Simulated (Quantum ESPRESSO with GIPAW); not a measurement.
# Solid-state NMR of MgO by GIPAW

Aim: the magnetic shielding of every site in MgO.

Main program and level: Quantum ESPRESSO with GIPAW 8.0dev (patched build); DFT, PBEsol, plane-wave PAW (pslibrary 1.0.0 recipes), scalar-relativistic, GIPAW; a patched development version of the program.

## (1) The structure

The structure is hexagonal, space group P6_3mc (No. 186). The conventional cell has a = 3.308 Å, b = 3.308 Å, c = 4.983 Å, α = 90.00°, β = 90.00°, γ = 120.00°. Nearest to Mg lie 4 O at 1.97 to 1.99 Å. Nearest to O lie 4 Mg at 1.97 to 1.99 Å. Farther neighbours and most contacts between anions are not listed.

The cell is a computed entry of the Materials Project; it need not be the form that is stable at ambient conditions.

A relaxation of the atoms beforehand (Quantum ESPRESSO with GIPAW) moved none by more than 0.003 Å.

## (2) Self-consistent run

The shielding is a linear response of the occupied states, which this run provides. It is converged far beyond what an energy needs, since the response uses the wavefunctions themselves. No empty states are asked for: the response is solved without them. The mesh has a spacing of 0.28 Å⁻¹ at most. The PAW files were made with ld1.x from the pslibrary 1.0.0 recipes, with GIPAW reconstruction switched on.

scf.in reads:

```
&control
  calculation = 'scf'
  prefix = 'x'
  outdir = './tmp/'
  pseudo_dir = './'
/
&system
  ibrav = 0
  nat = 4
  ntyp = 2
  ecutwfc = 65
  ecutrho = 390
  nbnd = 16
/
&electrons
  conv_thr = 1.0d-10
  mixing_beta = 0.7
  electron_maxstep = 100
/
ATOMIC_SPECIES
  Mg 24.305 Mg.pbesol-spnl-kjpaw_psl.1.0.0-gipaw.UPF
  O 15.999 O.pbesol-n-kjpaw_psl.1.0.0-gipaw.UPF
CELL_PARAMETERS angstrom
  3.30778699 0.00000000 0.00000000
  -1.65389349 2.86462756 0.00000000
  0.00000000 0.00000000 4.98288167
ATOMIC_POSITIONS crystal
  Mg 0.66666667 0.33333333 0.50215974
  Mg 0.33333333 0.66666667 0.00215974
  O 0.66666667 0.33333333 0.90244026
  O 0.33333333 0.66666667 0.40244026
K_POINTS automatic
  8 8 5 0 0 0
```

On the command line:

```bash
> mpirun -np 4 pw.x -nk 4 -in scf.in > scf.out
```

What it wrote:

```text
using ibrav=0 with symmetry is DISCOURAGED, use correct ibrav instead

     bravais-lattice index     =            0
     lattice parameter (alat)  =       6.2508  a.u.
     unit-cell volume          =     318.6272 (a.u.)^3
     number of atoms/cell      =            4
     number of atomic types    =            2
     number of electrons       =        32.00
     number of Kohn-Sham states=           16
     kinetic-energy cutoff     =      65.0000  Ry
     charge density cutoff     =     390.0000  Ry
     scf convergence threshold =      1.0E-10
     mixing beta               =       0.7000
     number of iterations used =            8  plain     mixing
     Exchange-correlation= SLA-PW-PSX-PSC
                           (   1   4  10   8   0   0   0)
[...]
Mg               10.00    24.30500     Mg( 1.00)
     O                 6.00    15.99900     O ( 1.00)

     12 Sym. Ops. (no inversion) found ( 6 have fractional translation)
[...]
number of k points=    30
[...]
Dense  grid:    41459 G-vectors     FFT dimensions: (  40,  40,  60)

     Smooth grid:    22447 G-vectors     FFT dimensions: (  36,  36,  50)

     Check: negative core charge=   -0.000022

     Initial potential from superposition of free atoms

     starting charge      31.9982, renormalised to      32.0000
     Starting wfcs are   18 randomized atomic wfcs

     Self-consistent Calculation

     iteration #  1     ecut=    65.00 Ry     beta= 0.70
     Davidson diagonalization with overlap
     ethr =  1.00E-02,  avg # of iterations =  1.1

     total energy              =    -362.94930509 Ry
     estimated scf accuracy    <       1.43674663 Ry

     iteration #  2     ecut=    65.00 Ry     beta= 0.70
     Davidson diagonalization with overlap
     ethr =  4.49E-03,  avg # of iterations =  4.3

     total energy              =    -363.53138613 Ry
     estimated scf accuracy    <       2.06760311 Ry

     iteration #  3     ecut=    65.00 Ry     beta= 0.70
     Davidson diagonalization with overlap
     ethr =  4.49E-03,  avg # of iterations =  2.0

     total energy              =    -363.42169365 Ry
     estimated scf accuracy    <       0.39078012 Ry

[...]
total energy              =    -363.85259408 Ry
[...]
iteration # 33     ecut=    65.00 Ry     beta= 0.70
     Davidson diagonalization with overlap
     ethr =  7.62E-12,  avg # of iterations =  2.0

     total energy              =    -363.85259408 Ry
     estimated scf accuracy    <          8.2E-10 Ry

     iteration # 34     ecut=    65.00 Ry     beta= 0.70
     Davidson diagonalization with overlap
     ethr =  2.56E-12,  avg # of iterations =  5.1

     End of self-consistent calculation
     [one-electron energies left out]

!    total energy              =    -363.85259408 Ry
     total all-electron energy =     -1100.145979 Ry
     estimated scf accuracy    <          6.2E-11 Ry

     The total energy is the sum of the following terms:
     one-electron contribution =    -214.84233915 Ry
     hartree contribution      =     114.79275617 Ry
     xc contribution           =     -49.68747272 Ry
     ewald contribution        =    -167.06041685 Ry
     one-center paw contrib.   =     -47.05512152 Ry

     convergence has been achieved in  34 iterations
[...]
JOB DONE.
```

Wall time 29 s (4 MPI ranks of Arm Neoverse V1, shared host); peak memory 0.32 GiB; 1.9 min of CPU time.

It converged in 34 cycles to an estimated accuracy of 6e-11 Ry, on 30 irreducible k-points.

## (3) GIPAW: job nmr

A uniform field breaks periodicity, so gipaw.x applies it as a wave of small q and takes the limit. It solves for the first-order states, builds the induced current and gets the field at each nucleus by Biot–Savart; the PAW spheres add what the smooth waves miss near the nuclei. pawproj makes the reconstruction use the PAW data sets' own projectors.

nmr.in reads:

```
&inputgipaw
  job = 'nmr'
  prefix = 'x'
  tmp_dir = './tmp/'
  restart_mode = 'from_scratch'
  verbosity = 'low'
  q_gipaw = 0.01
  spline_ps = .true.
  conv_threshold = 1.0d-11
  use_nmr_macroscopic_shape = .false.
  pawproj(1) = .true.
  pawproj(2) = .true.
/
```

On the command line:

```bash
> mpirun -np 4 gipaw.x -in nmr.in > nmr.out
```

What it wrote:

```text
[banner, memory and clock lines left out]
[a note of our patched build left out]

     Parallelizing q-star over 1 images

     IMPORTANT: XC functional enforced from input :
     Exchange-correlation= PBESOL
                           (   1   4  10   8   0   0   0)
     Any further DFT definition will be discarded
     Please, verify this is what you really want

     Check: negative core charge=   -0.000022
[...]
WARNING: some symmetry operations do not permute x, y and z, so the susceptibility and the shape term are
     wrong: all shieldings move alike (in wurtzite BN nosym gave 13 and 6 ppm more at 3 and 6 points an axis).
     Run pw.x with nosym, and raise the mesh until the susceptibility stays

     alpha_pv=    142.9256 eV

     spline_ps is .false., expect some extrapolation errors

     q-space interpolation up to    78.00 Rydberg

     GIPAW job: nmr
     NMR macroscopic correction: no
[...]
Computing the magnetic susceptibility     isolve=0    ethr=  0.1000E-10
     Starting from scratch
     k-point #    1 of    30      pool #  1    cpu time:       0.5
[...]
End of magnetic susceptibility calculation

     f-sum rule (1st term):
           -23.6888          0.0000          0.0000
             0.0000        -23.6888          0.0000
             0.0000         -0.0000        -23.6935

     f-sum rule (2nd term):
            -0.6264          0.0000          0.0000
             0.0000         -0.6264          0.0000
             0.0000          0.0000         -0.6220

     f-sum rule (should be   -24.3148):
           -24.3152          0.0000          0.0000
             0.0000        -24.3152          0.0000
             0.0000         -0.0000        -24.3155

[... susceptibilities left out ...]
     Contributions to the NMR chemical shifts: -------------------------------

     Macroscopic shape contribution in ppm:                    0.00
             0.0000          0.0000          0.0000
             0.0000          0.0000          0.0000
             0.0000          0.0000          0.0000

     Core contribution in ppm:

     Atom  1  Mg  pos: (  0.500000  0.288675  0.756458)  core sigma:         412.20
     Atom  2  Mg  pos: ( -0.000000  0.577350  0.003253)  core sigma:         412.20
     Atom  3  O   pos: (  0.500000  0.288675  1.359445)  core sigma:         270.50
     Atom  4  O   pos: ( -0.000000  0.577350  0.606240)  core sigma:         270.50

     Bare contribution in ppm:

     Atom  1  Mg  pos: (  0.500000  0.288675  0.756458)  bare sigma:          92.34
[...]
Atom  2  Mg  pos: ( -0.000000  0.577350  0.003253)  bare sigma:          92.34
[...]
Atom  3  O   pos: (  0.500000  0.288675  1.359445)  bare sigma:          53.60
[...]
Atom  4  O   pos: ( -0.000000  0.577350  0.606240)  bare sigma:          53.60
[...]
Diamagnetic contribution in ppm:

     Atom  1  Mg  pos: (  0.500000  0.288675  0.756458)  dia sigma:         167.66
[...]
Atom  2  Mg  pos: ( -0.000000  0.577350  0.003253)  dia sigma:         167.66
[...]
Atom  3  O   pos: (  0.500000  0.288675  1.359445)  dia sigma:          17.75
[...]
Atom  4  O   pos: ( -0.000000  0.577350  0.606240)  dia sigma:          17.75
[...]
Paramagnetic contribution in ppm:

     Atom  1  Mg  pos: (  0.500000  0.288675  0.756458)  para sigma:         194.56
[...]
Atom  2  Mg  pos: ( -0.000000  0.577350  0.003253)  para sigma:         194.56
[...]
Atom  3  O   pos: (  0.500000  0.288675  1.359445)  para sigma:          71.39
[...]
Atom  4  O   pos: ( -0.000000  0.577350  0.606240)  para sigma:          71.39
[...]
Paramagnetic US occ-occ contribution in ppm:

     Atom  1  Mg  pos: (  0.500000  0.288675  0.756458)  para_oo sigma:          -1.44
[...]
Atom  2  Mg  pos: ( -0.000000  0.577350  0.003253)  para_oo sigma:          -1.44
[...]
Atom  3  O   pos: (  0.500000  0.288675  1.359445)  para_oo sigma:          -2.95
[...]
Atom  4  O   pos: ( -0.000000  0.577350  0.606240)  para_oo sigma:          -2.95
[...]
Paramagnetic US L_R Q_R contribution in ppm:

     Atom  1  Mg  pos: (  0.500000  0.288675  0.756458)  para_lq sigma:        -366.28
[...]
Atom  2  Mg  pos: ( -0.000000  0.577350  0.003253)  para_lq sigma:        -366.28
[...]
Atom  3  O   pos: (  0.500000  0.288675  1.359445)  para_lq sigma:        -215.95
[...]
Atom  4  O   pos: ( -0.000000  0.577350  0.606240)  para_lq sigma:        -215.95
[...]
Total NMR chemical shifts in ppm: ---------------------------------------
     (adopting the Simpson convention for anisotropy and asymmetry)-----------

     Atom  1  Mg  pos: (  0.500000  0.288675  0.756458)  Total sigma:         499.04
           506.2907          0.0000         -0.0000
             0.0000        506.2907          0.0000
            -0.0000          0.0000        484.5509

     Mg      1    anisotropy:    -21.74    eta:    0.0000
[...]
Atom  2  Mg  pos: ( -0.000000  0.577350  0.003253)  Total sigma:         499.04
[... its tensor is left out ...]
     Atom  3  O   pos: (  0.500000  0.288675  1.359445)  Total sigma:         194.35
           193.9575          0.0000         -0.0000
             0.0000        193.9575          0.0000
             0.0000         -0.0000        195.1209

     O       3    anisotropy:      1.16    eta:    0.0000
[...]
Atom  4  O   pos: ( -0.000000  0.577350  0.606240)  Total sigma:         194.35
[... its tensor is left out ...]
```

Run time: 4.2 min. Hardware: 4 MPI ranks; peak memory 0.26 GiB.

The f-sum rule is met to 7.0e-4 of 24.3 (0.003 %). Converged shieldings require that this miss be small, but a small miss does not prove them. gipaw.x warns that with these symmetry operations the susceptibility and the shape term are unreliable; the other terms are not touched.

From the symmetric part of each tensor, with principal values σ11 ≤ σ22 ≤ σ33: σ_iso is their mean, the span is σ33 − σ11 and the skew 3(σ_iso − σ22)/span. (gipaw.x prints an anisotropy in another convention.)

| site | atom no. | atoms in cell | σ_iso (ppm) | span (ppm) | skew |
| --- | --- | --- | --- | --- | --- |
| Mg | 1 | 2 | 499.0 | 21.7 | -1.00 |
| O | 3 | 2 | 194.3 | 1.2 | 1.00 |

The macroscopic shape term is switched off. For a spherical sample the valence susceptibility of this run would add about 9 ppm to every site, a rough estimate, since the susceptibility converges slowly and lacks part of the PAW terms, above all in hexagonal and trigonal cells. Differences within the crystal don't depend on it, but shieldings of different compounds can't be compared to better than a few ppm without it.

An axis of order three or more runs through Mg and O, so two principal values coincide and the skew is ±1. In this run the largest span is that of Mg (site symmetry 3m), with principal values 484.6, 506.3 and 506.3 ppm.

17O and 25Mg also have a quadrupolar coupling here. It is not given: on PAW files the efg job of this gipaw.x leaves out the augmentation charge of neighbouring atoms and can miss by tens of per cent.

## (4) Sites, surroundings and shifts

Spectra are read against a reference compound, and shifts rise as shieldings fall. A slope other than one corrects for the functional's tendency to overstate or understate differences of shielding.

Reference lines, from the same functional and files: 17O: δ = (256.2 − σ) / 1.079, zero at liquid water, fitted to 4 measured values, from Al2O3, Li2H2SO5 and SiO2, with a scatter of 4.3 ppm r.m.s. (this compound left out) (BaO, BaTiO3, CaO and SrO fall off this line, as semilocal functionals put their cations' empty d or f shells too low, and are left out), with σ taken with the shape term of a sphere (8.9 ppm here). Kinds of site that fitted badly were split off after the misses were seen, so the scatter is that of the points kept.

Covalently bonded atoms count as neighbours within 1.18 times the sum of their radii. Otherwise a cation's neighbours lie within 1.2 times its shortest bond (1.3 for large cations, each anion's radius taken off where they differ), and an anion's are the cations that count it.

| site | atom no. | atoms in cell | surroundings | bonds (Å) | δ_iso (ppm) |
| --- | --- | --- | --- | --- | --- |
| Mg | 1 | 2 | MgO4 | 1.97 to 1.99 | - |
| O | 3 | 2 | bound to Mg4 | 1.97 to 1.99 | 49.1 |

## (5) Outcome

| Item | Value |
| --- | --- |
| 17O shift | 49.1 ppm |
| 25Mg shielding without shape term | 499.0 ppm |

**Reading.** 17O has one site (bound to Mg4), with isotropic shift 49.1 ppm. No sound run at another cutoff or mesh is at hand, so convergence rests on the f-sum rule and on experience with these files. This build of gipaw.x prints that it is not audited and that its numbers are no references by themselves. It also reports spline_ps as false although the input sets it; why was not traced. The sphere term behind these shifts is unreliable in hexagonal and trigonal cells, by up to a few ppm.

[Banner, clock, file and message-heading lines were taken out of the pw.x and gipaw.x logs.]

[Logs are printed without paths, hosts, clocks, repeated set-up lines and the standing remarks that a program may print on its own settings, such as how far it seeks lower states.]

[Hosts, paths, dates, database ids (printed as entryN), source tags and the programs' standing remarks are cut or masked in the printed files.]

[Where no reference line passes its bar on scatter, no shift is given, so a measured shift of this compound may stand uncompared.]
